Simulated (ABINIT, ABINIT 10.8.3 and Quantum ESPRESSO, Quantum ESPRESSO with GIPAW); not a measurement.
**Shieldings in Li2Se in space group Fm-3m from a nuclear dipole's orbital moment**

Aim: the absolute shielding of each site of Li2Se in space group Fm-3m by linear response (GIPAW) and by the converse method, at several levels, with their costs.

Program: ABINIT 10.8.3 and Quantum ESPRESSO with GIPAW. Level of theory: DFT, plane-wave PAW; levels as the steps name them. Results are calculated unless marked as measured.

## 1. Set-up

The structure is cubic, space group Fm-3m (No. 225). The conventional cell has a = 6.005 Å, b = 6.005 Å, c = 6.005 Å, α = 90.00°, β = 90.00°, γ = 90.00°. Se has 8 Li at 2.60 Å nearest. Nearest to Li lie 4 Se at 2.60 Å. Farther neighbours and most contacts between anions are not listed.

## 2. GIPAW: ground state

The first road is linear response to a uniform field, which keeps the symmetry and yields every site at once.

A patched development version of Quantum ESPRESSO; PAW files made with ld1.x from the pslibrary 1.0.0 recipes.

Input file scf.in:

```
&control
  calculation = 'scf'
  prefix = 'x'
  outdir = './tmp/'
  pseudo_dir = './'
/
&system
  ibrav = 0
  nat = 3
  ntyp = 2
  ecutwfc = 65
  ecutrho = 390
  nbnd = 13
/
&electrons
  conv_thr = 1.0d-10
  mixing_beta = 0.7
  electron_maxstep = 100
/
ATOMIC_SPECIES
  Se 78.971 Se.pbe-dn-kjpaw_psl.1.0.0-gipaw.UPF
  Li 6.940 Li.pbe-sl-kjpaw_psl.1.0.0-gipaw.UPF
CELL_PARAMETERS angstrom
  0.00000000 3.00250000 3.00250000
  3.00250000 0.00000000 3.00250000
  3.00250000 3.00250000 0.00000000
ATOMIC_POSITIONS crystal
  Se 0.00000000 0.00000000 0.00000000
  Li 0.75000000 0.75000000 0.75000000
  Li 0.25000000 0.25000000 0.25000000
K_POINTS automatic
  5 5 5 0 0 0
```

The run is started by

```console
$ mpirun -np 4 pw.x -nk 4 -in scf.in > scf.out
```

Numbers of over 12 decimals in the logs are rounded to 6 here.

What it wrote:

```text
using ibrav=0 with symmetry is DISCOURAGED, use correct ibrav instead

     bravais-lattice index     =            0
     lattice parameter (alat)  =       8.0241  a.u.
     unit-cell volume          =     365.3218 (a.u.)^3
     number of atoms/cell      =            3
     number of atomic types    =            2
     number of electrons       =        22.00
     number of Kohn-Sham states=           13
     kinetic-energy cutoff     =      65.0000  Ry
     charge density cutoff     =     390.0000  Ry
     scf convergence threshold =      1.0E-10
     mixing beta               =       0.7000
     number of iterations used =            8  plain     mixing
     Exchange-correlation= SLA-PW-PBX-PBC
                           (   1   4   3   4   0   0   0)
[...]
Se               16.00    78.97100     Se( 1.00)
     Li                3.00     6.94000     Li( 1.00)

     48 Sym. Ops., with inversion, found
[...]
number of k points=    10
[...]
Dense  grid:    47591 G-vectors     FFT dimensions: (  54,  54,  54)

     Smooth grid:    25893 G-vectors     FFT dimensions: (  45,  45,  45)

     Initial potential from superposition of free atoms

     starting charge      21.9907, renormalised to      22.0000
     Starting wfcs are   19 randomized atomic wfcs

     Self-consistent Calculation

     iteration #  1     ecut=    65.00 Ry     beta= 0.70
     Davidson diagonalization with overlap
     ethr =  1.00E-02,  avg # of iterations =  3.7

     Threshold (ethr) on eigenvalues was too large:
     Diagonalizing with lowered threshold

     Davidson diagonalization with overlap
     ethr =  2.87E-04,  avg # of iterations =  4.4

     total energy              =    -432.15981328 Ry
     estimated scf accuracy    <       0.05266825 Ry

     iteration #  2     ecut=    65.00 Ry     beta= 0.70
     Davidson diagonalization with overlap
     ethr =  2.39E-04,  avg # of iterations =  2.3

     total energy              =    -432.17077912 Ry
     estimated scf accuracy    <       0.00889032 Ry

     iteration #  3     ecut=    65.00 Ry     beta= 0.70
[...]
total energy              =    -432.17321500 Ry
     estimated scf accuracy    <       0.00038429 Ry

[...]
total energy              =    -432.17332897 Ry
[...]
iteration #  8     ecut=    65.00 Ry     beta= 0.70
     Davidson diagonalization with overlap
     ethr =  2.56E-12,  avg # of iterations =  5.1

     total energy              =    -432.17332897 Ry
     estimated scf accuracy    <          3.9E-10 Ry

     iteration #  9     ecut=    65.00 Ry     beta= 0.70
     Davidson diagonalization with overlap
     ethr =  1.75E-12,  avg # of iterations =  2.0

     The highest empty levels of an scf can be off by 1 eV or more

     End of self-consistent calculation
     [one-electron energies left out]

     highest occupied, lowest unoccupied level (ev):     3.0854    6.3238

!    total energy              =    -432.17332897 Ry
     total all-electron energy =     -4890.546343 Ry
     estimated scf accuracy    <          1.3E-12 Ry

     The total energy is the sum of the following terms:
     one-electron contribution =    -258.13475988 Ry
     hartree contribution      =     128.56203935 Ry
     xc contribution           =     -35.85374423 Ry
     ewald contribution        =    -126.00137725 Ry
     one-center paw contrib.   =    -140.74548695 Ry

     convergence has been achieved in   9 iterations
[...]
JOB DONE.
```

Run time: 5.5 s. Hardware: 4 MPI ranks of Intel Xeon 6975P-C (Granite Rapids), shared host; peak memory 0.45 GiB.

## 3. GIPAW: response

Input file nmr.in:

```
&inputgipaw
  job = 'nmr'
  prefix = 'x'
  tmp_dir = './tmp/'
  restart_mode = 'from_scratch'
  verbosity = 'low'
  q_gipaw = 0.01
  spline_ps = .true.
  conv_threshold = 1.0d-14
  use_nmr_macroscopic_shape = .false.
  pawproj(1) = .true.
  pawproj(2) = .true.
/
```

The run is started by

```console
$ mpirun -np 4 gipaw.x -in nmr.in > nmr.out
```

What it wrote:

```text
[banner, memory and clock lines left out]
[a note of our patched build left out]

     Parallelizing q-star over 1 images

     IMPORTANT: XC functional enforced from input :
     Exchange-correlation= PBE
                           (   1   4   3   4   0   0   0)
     Any further DFT definition will be discarded
     Please, verify this is what you really want

[...]
alpha_pv=     91.2023 eV

     spline_ps is .false., expect some extrapolation errors

     q-space interpolation up to    78.00 Rydberg

     GIPAW job: nmr
     NMR macroscopic correction: no
[...]
Computing the magnetic susceptibility     isolve=0    ethr=  0.1000E-13
     Starting from scratch
     k-point #    1 of    10      pool #  1    cpu time:       0.7
[...]
End of magnetic susceptibility calculation

     f-sum rule (1st term):
           -12.3131          0.0000         -0.0000
             0.0000        -12.3131         -0.0000
             0.0000         -0.0000        -12.3131

     f-sum rule (2nd term):
             0.0344         -0.0000         -0.0000
            -0.0000          0.0344         -0.0000
            -0.0000         -0.0000          0.0344

     f-sum rule (should be   -12.2388):
           -12.2787          0.0000         -0.0000
             0.0000        -12.2787         -0.0000
             0.0000         -0.0000        -12.2787

[... susceptibilities left out ...]
     Contributions to the NMR chemical shifts: -------------------------------

     Macroscopic shape contribution in ppm:                    0.00
             0.0000          0.0000          0.0000
             0.0000          0.0000          0.0000
             0.0000          0.0000          0.0000

     Core contribution in ppm:

     Atom  1  Se  pos: (  0.000000  0.000000  0.000000)  core sigma:        2630.94
     Atom  2  Li  pos: (  1.060660  1.060660  1.060660)  core sigma:           0.00
     Atom  3  Li  pos: (  0.353553  0.353553  0.353553)  core sigma:           0.00

     Bare contribution in ppm:

     Atom  1  Se  pos: (  0.000000  0.000000  0.000000)  bare sigma:          90.86
[...]
Atom  2  Li  pos: (  1.060660  1.060660  1.060660)  bare sigma:           8.92
[...]
Atom  3  Li  pos: (  0.353553  0.353553  0.353553)  bare sigma:           8.92
[...]
Diamagnetic contribution in ppm:

     Atom  1  Se  pos: (  0.000000  0.000000  0.000000)  dia sigma:         318.08
[...]
Atom  2  Li  pos: (  1.060660  1.060660  1.060660)  dia sigma:          70.41
[...]
Atom  3  Li  pos: (  0.353553  0.353553  0.353553)  dia sigma:          70.41
[...]
Paramagnetic contribution in ppm:

     Atom  1  Se  pos: (  0.000000  0.000000  0.000000)  para sigma:         231.00
[...]
Atom  2  Li  pos: (  1.060660  1.060660  1.060660)  para sigma:          -2.73
[...]
Atom  3  Li  pos: (  0.353553  0.353553  0.353553)  para sigma:          -2.73
[...]
Paramagnetic US occ-occ contribution in ppm:

     Atom  1  Se  pos: (  0.000000  0.000000  0.000000)  para_oo sigma:          -1.14
[...]
Atom  2  Li  pos: (  1.060660  1.060660  1.060660)  para_oo sigma:          -0.00
[...]
Atom  3  Li  pos: (  0.353553  0.353553  0.353553)  para_oo sigma:          -0.00
[...]
Paramagnetic US L_R Q_R contribution in ppm:

     Atom  1  Se  pos: (  0.000000  0.000000  0.000000)  para_lq sigma:        -900.54
[...]
Atom  2  Li  pos: (  1.060660  1.060660  1.060660)  para_lq sigma:          -0.13
[...]
Atom  3  Li  pos: (  0.353553  0.353553  0.353553)  para_lq sigma:          -0.13
[...]
Total NMR chemical shifts in ppm: ---------------------------------------
     (adopting the Simpson convention for anisotropy and asymmetry)-----------

     Atom  1  Se  pos: (  0.000000  0.000000  0.000000)  Total sigma:        2369.19
[...]
Se      1    anisotropy:      0.00    eta:    0.0000
[...]
Atom  2  Li  pos: (  1.060660  1.060660  1.060660)  Total sigma:          76.46
[...]
Li      2    anisotropy:      0.00    eta:    0.0000
[...]
Atom  3  Li  pos: (  0.353553  0.353553  0.353553)  Total sigma:          76.46
[...]
```

Elapsed: 43 s, on 4 MPI ranks; peak memory 0.35 GiB.

(Continued in part 2 of 2.)

[Banner, clock, file and dataset-listing lines were taken out of the logs.]

[Logs are printed without paths, hosts, clocks, repeated set-up lines and the standing remarks that a program may print on its own settings, such as how far it seeks lower states.]

[Hosts, paths, dates, database ids (printed as entryN), source tags and the programs' standing remarks are cut or masked in the printed files.]

[This study's Quantum ESPRESSO runs used a patched development version (8.0dev).]
